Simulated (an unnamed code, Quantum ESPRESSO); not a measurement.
# Bands by layer and vacuum level of monolayer InSe, part 2 of 5

Aim: the bands that angle-resolved photoemission would see on monolayer InSe, and the vacuum level. Spin–orbit coupling is left out of the bands unless a step names it.

What experiments report for this system:
- Band energy, splitting at Gamma between upper valence band v and v1 (±3/2): 300 meV (micro-ARPES; exfoliated monolayer under graphene; 100 K; Graphene-covered monolayer; large uncertainty). “Indirect to direct gap crossover in two-dimensional InSe revealed by ARPES”, 2019, arxiv:1901.06943.

The unnamed code and Quantum ESPRESSO 7.5; DFT, PBEsol, plane-wave PAW, default files, scalar-relativistic (the session's first sound run).

So far, gap on the k-mesh (eV): step 2 (relaxation) 1.62.

**3. Layer-resolved bands, DOS and potential (continued)**

A(k,E), total over k along the path and E. Zero: valence-band maximum.

Values in eV⁻¹, 12 rows by 16 columns, each cell a mean:
```
0.9 0.7 0.9 1.1 1.0 1.1 0.9 1.1 1.1 1.5 1.8 1.8 1.8 2.2 1.4 0.9
1.2 1.3 1.7 1.7 1.3 1.0 0.3 0.6 1.0 0.6 0.2 0.2 0.2 0.2 0.8 1.2
1.0 1.0 0.5 0.3 0.8 0.8 0.9 0.8 1.0 1.4 1.8 1.8 1.7 1.8 1.3 1.0
0.1 0.1 0.1 0.1 0.1 0.3 0.9 0.7 0.1 0.1 0.1 0.2 0.2 0.1 0.1 0.1
0.1 0.1 0.1 0.2 0.5 0.5 0.5 0.5 0.5 0.3 0.1 0.1 0.1 0.1 0.1 0.1
0.3 0.8 0.9 0.9 1.6 3.0 4.2 3.7 2.3 1.6 1.1 1.0 0.6 0.6 0.5 0.3
2.3 1.3 1.5 2.6 2.3 1.3 0.2 0.7 1.9 2.0 2.5 2.8 3.1 2.8 2.0 2.4
1.1 2.3 2.3 1.2 0.6 0.2 0.3 0.3 0.3 1.0 1.0 1.0 1.1 1.5 2.0 1.1
1.1 0.5 0.2 0.7 0.9 0.8 0.8 0.8 0.9 0.9 0.3 0.2 0.1 0.1 0.5 1.1
0.9 0.9 0.9 0.4 0.1 0.1 0.1 0.1 0.1 0.2 0.8 0.9 0.6 0.7 0.8 0.9
1.0 1.0 0.9 0.9 0.9 0.9 0.9 0.9 0.9 0.9 0.9 1.0 1.2 1.2 1.1 1.0
0.1 0.1 0.1 0.0 0.0 0.0 0.1 0.1 0.0 0.0 0.1 0.1 0.1 0.1 0.1 0.1
```
Columns: k along the path (Å⁻¹) from 0 to 2.48; rows upwards: E (eV) from -6.87 to 4.93.

A(k,E), top over k along the path and E. Zero: valence-band maximum.

Ten even steps from '_' (0.01 eV⁻¹) to '@' (2.34 eV⁻¹), each cell a mean:
```
______________..____..::..::..__..--====--::::..::==--______
..............::::::..________....______..::::--::..........
____________....::::..________::..__________________________
..::::--------::..__..::..::::__..::::______________..::::..
......__________..::____....__::::..::--------------::......
____________________::..__..::____________........__________
______________________..::..________________________________
____________________________________________________________
____________________________________________________________
________....::::::::--++##++--::::::::..____________________
____......____..--++%%@@%%@@%%**++--::....::..........______
==----::....--++==++==______--++::--==++++++++++==------====
::::....==##++--==::__________..==--------==++++++++--::::::
__..--++**--::::__________________::::______......::--::..__
--====::....______....::::::....____..::::..........::--==--
::..__________::::....________..::::____________________..::
__________::::______________________::::____________________
....::::::..__________________________..::::________........
......______..______________________..____..::::::::::......
::::::......________..........________....::::::::::::::::::
____________________________________________________________
____________________________________________________________
```
Columns: k along the path (Å⁻¹) from 0 to 2.48; rows upwards: E (eV) from -6.87 to 4.93.

A(k,E), middle over k along the path and E. Zero: valence-band maximum.

Ten even steps from '0' (0.01 eV⁻¹) to '9' (1.17 eV⁻¹), each cell a mean:
```
110001111146455225665433595111
766666433520001410012344435777
222222355200000220000000000122
445899741011011035310000013444
776310001100100122576544687777
000000000011001000001233200000
000000000000100000000000000000
000000000000000000000000000000
000000000000000000000000000000
000024433333333333441000000000
124420001112122111013543333211
763100111110000101112234444577
332123211000000011112222333333
013553210000000001100122222100
122111000112221100023332222221
110000011110000111000000000011
000001100000000000110000000000
001110000000000000001100000000
100012443211111234421011111111
444443224567776543334443334344
000000000000000000000000000000
000000000000000000000000000000
```
Columns: k along the path (Å⁻¹) from 0 to 2.48; rows upwards: E (eV) from -6.87 to 4.93.

Peaks of A(k,E) at the labelled points: for each region the eleven nearest the zero at most, each over 6 % of that point's highest, and the highest may be left out; weight and spread sum the levels within three half widths or 0.3 eV, so near peaks share levels. Peaks of the spectral function, the first 40 of 71 rows:

| point | weight on | E (eV) | A (1/eV) | weight near the peak | rms spread of levels (eV) |
| --- | --- | --- | --- | --- | --- |
| K | total | -5.53 | 3.249 | 1 | 0 |
| K | total | -4.73 | 3.265 | 1 | 0 |
| K | total | -3.23 | 3.469 | 1 | 0 |
| K | total | -2.89 | 3.481 | 1 | 0 |
| K | total | -1.81 | 3.421 | 1 | 0 |
| K | total | -1.29 | 4.127 | 2 | 0.089 |
| K | total | -1.15 | 4.071 | 2 | 0.089 |
| K | total | 2.51 | 3.27 | 1 | 0 |
| K | total | 3.25 | 3.308 | 1 | 0 |
| K | total | 4.05 | 3.278 | 1 | 0 |
| K | top | -5.53 | 1.1 | 0.337 | 0 |
| K | top | -4.73 | 1.465 | 0.451 | 0 |
| K | top | -3.23 | 1.463 | 0.42 | 0 |
| K | top | -2.89 | 1.576 | 0.457 | 0 |
| K | top | -1.81 | 1.306 | 0.382 | 0 |
| K | top | -1.31 | 1.634 | 0.673 | 0.085 |
| K | top | 2.51 | 0.7 | 0.211 | 0 |
| K | top | 3.25 | 1.102 | 0.337 | 0 |
| K | top | 4.05 | 0.685 | 0.205 | 0 |
| K | middle | -5.53 | 1.049 | 0.327 | 0 |
| K | middle | -4.73 | 0.335 | 0.098 | 0 |
| K | middle | -3.23 | 0.542 | 0.16 | 0 |
| K | middle | -2.89 | 0.328 | 0.085 | 0 |
| K | middle | -1.81 | 0.809 | 0.236 | 0 |
| K | middle | -1.13 | 1.815 | 0.654 | 0.069 |
| K | middle | 2.51 | 1.87 | 0.578 | 0 |
| K | middle | 3.25 | 1.103 | 0.326 | 0 |
| K | middle | 4.05 | 1.908 | 0.59 | 0 |
| Γ | total | -5.47 | 3.196 | 1 | 0 |
| Γ | total | -3.05 | 3.186 | 1 | 0 |
| Γ | total | -0.45 | 11.11 | 4 | 0.041 |
| Γ | total | -0.07 | 4.035 | 1 | 0 |
| Γ | total | 1.63 | 3.237 | 1 | 0 |
| Γ | total | 2.77 | 3.247 | 1 | 0 |
| Γ | top | -5.47 | 0.61 | 0.19 | 0 |
| Γ | top | -3.05 | 1.251 | 0.393 | 0 |
| Γ | top | -0.45 | 5.284 | 1.911 | 0.041 |
| Γ | top | -0.09 | 1.618 | 0.38 | 0 |
| Γ | top | 1.63 | 1.413 | 0.437 | 0 |
| Γ | top | 2.77 | 1.403 | 0.433 | 0 |

The DOS has structure finer than the step of the table below, so its rows give means over 0.5 eV, whole bins alone (the curve runs from -16.0 to 6.00 eV). Peaks (eV: height): total -13.70: 34.4, -11.40: 6.76, -1.40: 7.53, 5.30: 10.2; Se 4p -2.70: 2.58, -2.20: 3.38, -1.40: 6.24, -0.80: 3.37; In 5p -2.70: 1.74, 2.70: 1.77, 4.30: 3.63, 5.30: 5.84; Se 4s -14.10: 1.39, -12.30: 1.36, -11.80: 2.53, -11.40: 4.70; In 5s -5.50: 2.45, -4.70: 1.16, 2.70: 1.07, 3.00: 1.76.

The DOS by E, zero at the valence-band maximum; means over each step; values in states/eV/cell:

| E (eV) | total | Se 4p | In 5p | Se 4s | In 5s | In 4d |
| --- | --- | --- | --- | --- | --- | --- |
| -15.0 | 0 | 0 | 0 | 0 | 0 | 0 |
| -14.5 | 0.526 | 0.00252 | 0.00680 | 0.0612 | 9.0e-4 | 0.455 |
| -14.0 | 18.0 | 0.0858 | 0.135 | 0.831 | 0.0366 | 16.9 |
| -13.5 | 20.9 | 0.0677 | 0.0343 | 0.0639 | 0.0203 | 20.7 |
| -13.0 | 0.620 | 9.1e-4 | 0.00190 | 0.0193 | 0.00731 | 0.590 |
| -12.5 | 1.06 | 0.0116 | 0.121 | 0.691 | 0.139 | 0.0998 |
| -12.0 | 2.19 | 0.0231 | 0.308 | 1.41 | 0.151 | 0.296 |
| -11.5 | 4.19 | 0.0181 | 0.539 | 2.88 | 0.103 | 0.647 |
| -11.0 | 0.529 | 8.8e-4 | 0.0633 | 0.372 | 0.00466 | 0.0876 |
| -10.5 | 0 | 0 | 0 | 0 | 0 | 0 |
| -10.0 | 0 | 0 | 0 | 0 | 0 | 0 |
| -9.5 | 0 | 0 | 0 | 0 | 0 | 0 |
| -9.0 | 0 | 0 | 0 | 0 | 0 | 0 |
| -8.5 | 0 | 0 | 0 | 0 | 0 | 0 |
| -8.0 | 0 | 0 | 0 | 0 | 0 | 0 |
| -7.5 | 0 | 0 | 0 | 0 | 0 | 0 |
| -7.0 | 0 | 0 | 0 | 0 | 0 | 0 |
| -6.5 | 0 | 0 | 0 | 0 | 0 | 0 |
| -6.0 | 0.152 | 0.0557 | 0.00748 | 0.00161 | 0.0855 | 7.2e-4 |
| -5.5 | 3.35 | 0.979 | 0.377 | 0.184 | 1.78 | 0.0151 |
| -5.0 | 1.32 | 0.529 | 0.203 | 0.0570 | 0.512 | 0.00486 |
| -4.5 | 1.45 | 0.736 | 0.178 | 0.0416 | 0.480 | 0.00544 |
| -4.0 | 0.858 | 0.430 | 0.0692 | 0.0706 | 0.276 | 0.00511 |
| -3.5 | 0.471 | 0.250 | 0.0479 | 0.0413 | 0.126 | 0.00281 |
| -3.0 | 1.61 | 0.914 | 0.412 | 0.0689 | 0.190 | 0.00858 |
| -2.5 | 2.73 | 1.63 | 0.927 | 0.0462 | 0.0819 | 0.0123 |
| -2.0 | 3.48 | 2.51 | 0.815 | 0.0418 | 0.0676 | 0.0249 |
| -1.5 | 6.07 | 4.91 | 0.929 | 0.0631 | 0.0855 | 0.0471 |
| -1.0 | 2.71 | 1.85 | 0.686 | 0.0158 | 0.126 | 0.0188 |
| -0.5 | 2.35 | 1.67 | 0.496 | 0.0156 | 0.131 | 0.0169 |
| 0.0 | 1.44 | 1.03 | 0.259 | 0.00610 | 0.108 | 0.00748 |
| 0.5 | 0.00701 | 0.00526 | 0.00107 | 1.3e-5 | 4.6e-4 | 3.7e-5 |
| 1.0 | 0 | 7.4e-6 | 0 | 0 | 7.4e-6 | 0 |
| 1.5 | 0.0978 | 0.0312 | 0.0188 | 0.0149 | 0.0314 | 7.1e-5 |
| 2.0 | 0.250 | 0.0756 | 0.104 | 0.0181 | 0.0377 | 0.00110 |
| 2.5 | 3.20 | 1.07 | 1.11 | 0.171 | 0.674 | 0.0114 |
| 3.0 | 3.08 | 1.15 | 0.532 | 0.0738 | 1.20 | 0.00692 |
| 3.5 | 1.37 | 0.281 | 0.681 | 0.0659 | 0.290 | 0.00315 |
| 4.0 | 1.16 | 0.197 | 0.735 | 0.0675 | 0.0279 | 0.00285 |
| 4.5 | 3.34 | 0.545 | 1.94 | 0.158 | 0.220 | 0.00599 |
| 5.0 | 3.70 | 0.660 | 2.13 | 0.105 | 0.154 | 0.00557 |
| 5.5 | 3.77 | 0.617 | 2.00 | 0.0594 | 0.251 | 0.00440 |

Sums over each group's atoms; a table of it gives point samples, which can step over narrow peaks. DOS of the group against E, zero at the valence-band maximum; 7 of 10 lines; values in states/eV:

```csv
E (eV),layer 1: Se 4p,other layers: Se 4p,layer 2: In 5p,layer 3: In 5p,layer 1: Se 4s,other layers: Se 4s,layer 2: In 5s
-15,0,0,0,0,0,0,0
-14,0.0429,0.0429,0.0831,0.0831,0.503,0.503,0.0246
-13,1.1e-4,1.1e-4,2.4e-4,2.4e-4,0.00121,0.00121,6.2e-4
-12,0.0116,0.0116,0.144,0.144,0.664,0.664,0.0735
-11,1.4e-4,1.4e-4,0.0149,0.0149,0.0902,0.0902,7.1e-4
-10,0,0,0,0,0,0,0
-9,0,0,0,0,0,0,0
-8,0,0,0,0,0,0,0
-7,0,0,0,0,0,0,0
-6,0.00487,0.00487,6.6e-4,6.6e-4,7.9e-5,7.9e-5,0.00725
-5,0.180,0.180,0.0660,0.0660,0.0138,0.0138,0.155
-4,0.228,0.228,0.0346,0.0346,0.0395,0.0395,0.148
-3,0.298,0.298,0.109,0.109,0.0234,0.0234,0.0693
-2,0.873,0.873,0.315,0.315,0.0152,0.0152,0.0207
-1,0.662,0.662,0.275,0.275,0.00588,0.00588,0.0527
0,0.595,0.595,0.139,0.139,0.00277,0.00277,0.0595
1,0,0,0,0,0,0,0
2,0.0109,0.0109,0.0167,0.0167,0.00291,0.00291,0.00275
3,0.596,0.596,0.144,0.144,0.0259,0.0259,0.715
4,0.0662,0.0662,0.216,0.216,0.0252,0.0252,0.00747
5,0.262,0.262,0.864,0.864,0.0451,0.0451,0.0337
```

Simulated valence spectra by photon energy, shown to 13 eV, since a deeper line would dwarf them at some energies; the 100 % can be that line's tail at the edge; this run's widths, added to any smearing of the DOS itself: Gaussian 0.3 eV, Lorentzian 0.1 eV. Table of intensity by binding energy, zero at the valence-band maximum; values in % of the maximum within 13 eV:

```
binding energy (eV)  21.2 eV  100 eV  1486.7 eV  5414.7 eV  8047.8 eV
                 -1    0.621   0.435      0.555      0.393      0.330
                  0     23.4    14.4       17.4       13.1       11.2
                  1     39.4    24.1       29.5       22.0       18.5
                  2     51.0    31.3       37.6       27.4       22.8
                  3     18.8    13.6       16.4       14.0       12.7
                  4     9.15    8.72       10.3       10.4       10.2
                  5     11.3    10.8       13.8       15.0       15.2
                  6     2.09    2.39       3.25       3.60       3.70
                  7    0.230   0.464      0.716      0.497      0.447
                  8    0.120   0.469      0.766      0.439      0.367
                  9   0.0781   0.657       1.07      0.589      0.484
                 10   0.0560    1.26       1.91       1.14      0.970
                 11        -    16.4       17.4       16.1       15.8
                 12        -    50.0       52.3       50.8       50.5
```

Maxima picked by a test of local sharpness, so broad peaks and shoulders can be missing; peaks within 0.45 eV of a curve's cut are left out. Valence peaks, by row, the first 40 of 43 rows:

| photon energy (eV) | binding energy (eV) | height (% of the maximum within 13 eV) | main shell | its share (%) |
| --- | --- | --- | --- | --- |
| 21.2 | 5.473 | 21.33 | Se 4p | 94.69 |
| 21.2 | 4.723 | 20.51 | Se 4p | 96.45 |
| 21.2 | 2.673 | 38.71 | Se 4p | 92.56 |
| 21.2 | 2.123 | 51.51 | Se 4p | 95.29 |
| 21.2 | 1.523 | 100 | Se 4p | 97.51 |
| 21.2 | 0.7729 | 48.88 | Se 4p | 95.51 |
| 100 | 13.67 | 660.3 | In 4d | 98.84 |
| 100 | 11.42 | 100 | Se 4s | 80.55 |
| 100 | 5.423 | 27.31 | Se 4p | 41.55 |
| 100 | 4.723 | 16.43 | Se 4p | 68.95 |
| 100 | 3.923 | 9.069 | Se 4p | 57.86 |
| 100 | 2.673 | 24.82 | Se 4p | 82.67 |
| 100 | 1.523 | 60.68 | Se 4p | 92.04 |
| 100 | 0.7729 | 30.08 | Se 4p | 88.91 |
| 1487 | 13.67 | 1384 | In 4d | 99.54 |
| 1487 | 11.42 | 100 | Se 4s | 58.72 |
| 1487 | 5.423 | 35.2 | In 5s | 43.42 |
| 1487 | 4.723 | 20.92 | Se 4p | 60.89 |
| 1487 | 3.923 | 10.62 | Se 4p | 55.56 |
| 1487 | 2.673 | 30.66 | Se 4p | 75.26 |
| 1487 | 2.123 | 38.18 | Se 4p | 82.81 |
| 1487 | 1.523 | 71.37 | Se 4p | 88 |
| 1487 | 0.7729 | 36.79 | Se 4p | 81.74 |
| 5415 | 13.67 | 509.1 | In 4d | 98.44 |
| 5415 | 11.42 | 100 | Se 4s | 82.12 |
| 5415 | 5.423 | 43.42 | In 5s | 61.01 |
| 5415 | 4.723 | 21 | In 5s | 47.51 |
| 5415 | 3.923 | 10.77 | In 5s | 38.91 |
| 5415 | 3.173 | 14.26 | Se 4p | 44.6 |
| 5415 | 2.673 | 24.39 | Se 4p | 62.82 |
| 5415 | 2.123 | 27.96 | Se 4p | 75.07 |
| 5415 | 1.523 | 50.33 | Se 4p | 82.85 |
| 5415 | 0.7729 | 27.63 | Se 4p | 72.25 |
| 8048 | 13.72 | 323.4 | In 4d | 96.81 |
| 8048 | 11.42 | 100 | Se 4s | 87.31 |
| 8048 | 5.423 | 45.65 | In 5s | 66.64 |
| 8048 | 4.723 | 20.61 | In 5s | 55.61 |
| 8048 | 3.923 | 10.61 | In 5s | 45.36 |
| 8048 | 3.173 | 13.55 | Se 4p | 37.08 |
| 8048 | 2.673 | 21.06 | Se 4p | 57.47 |

From the valence-band maximum. The planar mean, electrostatic potential by z:

```csv
z (Å),"planar mean, electrostatic potential (eV)"
0.0,5.98
0.5,5.98
1.0,5.98
1.5,5.98
2.0,5.98
2.5,5.98
3.0,5.98
3.5,5.98
4.0,5.98
4.5,5.98
5.0,5.96
5.5,5.89
6.0,5.56
6.5,4.14
7.0,-0.0103
7.5,-2.01
8.0,-4.82
8.5,-6.64
9.0,-5.90
9.5,-1.19
10.0,2.86
10.5,2.28
11.0,-2.87
11.5,-6.43
12.0,-6.59
12.5,-3.75
13.0,-1.53
13.5,1.01
14.0,4.79
14.5,5.71
15.0,5.92
15.5,5.97
16.0,5.98
16.5,5.98
17.0,5.98
17.5,5.98
18.0,5.98
18.5,5.98
19.0,5.98
19.5,5.98
20.0,5.98
```

Shapes are the site's partial DOS without matrix elements, which overweights lines from ligand s bands. The intensity by emission energy less the core level's binding energy, zero at the valence-band maximum; read off at these points; values in % of the unpolarised maximum:

```
emission energy less the core level's binding energy (eV)  Se K-beta valence  Se K-beta valence, E along x  Se K-beta valence, E along y  Se K-beta valence, E along z  Se L3-N1
                                                    -15.0               2.03                          2.01                          2.01                          2.06      9.32
                                                    -14.0               2.90                          2.94                          2.94                          2.83      28.2
                                                    -13.0               3.03                          3.15                          3.15                          2.80      30.7
                                                    -12.0               3.09                          3.25                          3.25                          2.78      86.0
                                                    -11.0               3.35                          3.51                          3.51                          3.01      62.5
                                                    -10.0               3.96                          4.15                          4.15                          3.58      13.7
                                                     -9.0               5.22                          5.53                          5.53                          4.60      5.47
                                                     -8.0               7.57                          8.19                          8.19                          6.34      3.15
                                                     -7.0               12.4                          13.9                          13.9                          9.59      2.51
                                                     -6.0               22.8                          26.2                          26.2                          16.1      4.27
                                                     -5.0               35.0                          40.0                          40.0                          24.9      6.39
                                                     -4.0               44.8                          47.5                          47.5                          39.2      4.96
                                                     -3.0               66.5                          64.8                          64.8                          70.0      4.77
                                                     -2.0               95.4                          89.0                          89.0                           108      3.79
                                                     -1.6              100.0                          92.3                          92.3                           115      3.56
                                                     -1.5               99.8                          92.0                          92.0                           116      3.43
                                                     -1.0               91.8                          83.9                          83.9                           108      2.50
                                                      0.0               57.5                          48.9                          48.9                          74.8      1.20
                                                      1.0               28.6                          23.7                          23.7                          38.4     0.575
```

Sums over each group's atoms; left-over states aren't shared out by site. Site centres, by row:

```csv
group,element,shell,occupied states,centre of occupied part (eV),centre up to the window's top (eV)
layer 1,Se,4s,1.745,-11.27,-9.811
layer 1,Se,4p,4.428,-2.203,-0.9667
layer 2,In,5s,1.128,-5.197,-1.845
layer 2,In,5p,1.654,-4.002,0.9797
layer 2,In,4d,9.985,-13.62,-13.61
layer 3,In,5s,1.128,-5.197,-1.845
layer 3,In,5p,1.654,-4.002,0.9797
layer 3,In,4d,9.985,-13.62,-13.61
other layers,Se,4s,1.745,-11.27,-9.811
other layers,Se,4p,4.428,-2.203,-0.9667
```

Recipe: projected DOS times atomic cross section and asymmetry factor (unpolarised light, 54.7° from the beam), occupied states only, Fermi edge at 300 K, a Lorentzian width of 0.1 eV growing by 0 eV per eV of binding energy, and a resolution of 0.3 eV. Each atom is damped by exp[−depth/(λ cos θ)], θ = 75° from the normal, λ from the universal curve. Curves are cut 10 eV under the photon energy, above any shell that the free atom's threshold puts out of reach, or at the lower edge of the window: 10.4 eV at 21.2 eV, 16 eV at 100 eV, 16 eV at 1486.7 eV, 16 eV at 5414.7 eV and 16 eV at 8047.8 eV. Matrix elements of the solid and inelastic losses aren't modelled, nor non-dipole terms, which matter above 3 keV.

How the area divides among the shells (%):

| shell | 21.2 eV | 100 eV | 1486.7 eV | 5414.7 eV | 8047.8 eV |
| --- | --- | --- | --- | --- | --- |
| Se 4s | 0.0 | 13.5 | 5.5 | 16.2 | 22.8 |
| Se 4p | 96.0 | 14.2 | 8.9 | 12.4 | 13.0 |
| In 5s | 0.1 | 1.6 | 1.5 | 5.5 | 8.3 |
| In 5p | 3.9 | 0.7 | 1.1 | 2.6 | 3.2 |
| In 4d | 0.0 | 70.1 | 83.0 | 63.4 | 52.7 |

Regions along c: top from 11.5 to 16.8 Å, middle from 8.9 to 11.5 Å. The top region's edge passes close to a layer, so the weights are only a guide.

States with weight above 0.08 nearest the zero at K of the zone, within the window kept, -5.7 to 5.0 eV (levels that the program groups as degenerate share a row):

```
E (eV)  weight, total  weight, top  weight, middle
 -5.53           1.00         0.34            0.33
 -4.74           1.00         0.45            0.10
 -3.23           1.00         0.42            0.16
 -2.88           1.00         0.46            0.09
 -1.81           1.00         0.38            0.24
 -1.31           1.00         0.44            0.12
 -1.13           1.00         0.23            0.53
  2.51           1.00         0.21            0.58
  3.25           1.00         0.34            0.33
  4.05           1.00         0.20            0.59
```

States with weight above 0.08 nearest the zero at Γ of the zone, within the window kept, -5.7 to 5.0 eV (levels that the program groups as degenerate share a row):

| E (eV) | weight, total | weight, top | weight, middle |
| --- | --- | --- | --- |
| -5.47 | 1.00 | 0.19 | 0.62 |
| -3.06 | 1.00 | 0.39 | 0.21 |
| -0.50 | 2.00 | 0.95 | 0.10 |
| -0.42 | 2.00 | 0.96 | 0.07 |
| -0.07 | 1.00 | 0.38 | 0.24 |
| 1.62 | 1.00 | 0.44 | 0.13 |
| 2.77 | 1.00 | 0.43 | 0.13 |

States with weight above 0.08 nearest the zero at M of the zone, within the window kept, -5.7 to 5.0 eV (levels that the program groups as degenerate share a row):

| E (eV) | weight, total | weight, top | weight, middle |
| --- | --- | --- | --- |
| -4.93 | 1.00 | 0.45 | 0.10 |
| -2.60 | 1.00 | 0.31 | 0.37 |
| -1.59 | 1.00 | 0.45 | 0.10 |
| -1.58 | 1.00 | 0.43 | 0.14 |
| -1.40 | 1.00 | 0.47 | 0.06 |
| -0.98 | 1.00 | 0.28 | 0.44 |
| 2.26 | 1.00 | 0.30 | 0.41 |
| 2.37 | 1.00 | 0.39 | 0.21 |
| 4.18 | 1.00 | 0.36 | 0.28 |
| 4.50 | 1.00 | 0.36 | 0.27 |

The largest force component on a free atom is 0.063 eV/Å. The relaxation held a dispersion term that this run leaves out, so the two needn't agree; the term doesn't enter the levels.

Measured cost of this study's runs, whether or not they are used above (InSe, 4 atoms), on shared hosts:

| program | run | level | k-mesh | cutoff | hardware | wall time |
| --- | --- | --- | --- | --- | --- | --- |
| unnamed code | SCF, states at listed k-points, fields at the nuclei and DOS | PBEsol | 6×6×1 | 420 eV | 8 threads of AMD EPYC 7B13 (Zen 3) | 6.1 s |
| unnamed code | relaxation of atoms | PBEsol+D3(BJ) | 6×6×1 | 420 eV | 8 threads of Arm Neoverse V1 | 4.4 s |

Each time is that of one step. Some steps read the files of earlier runs, which need not all be listed here.

(Continued in part 3 of 5.)

[Logs are printed without paths, hosts, clocks, repeated set-up lines and the standing remarks that a program may print on its own settings, such as how far it seeks lower states.]

[Hosts, paths, dates, database ids (printed as entryN), source tags and the programs' standing remarks are cut or masked in the printed files.]

[Maps of the electrostatic potential energy from the unnamed code leave out the sawtooth potential of an applied field or a dipole correction, so their vacuum need not be flat; work functions include it.]
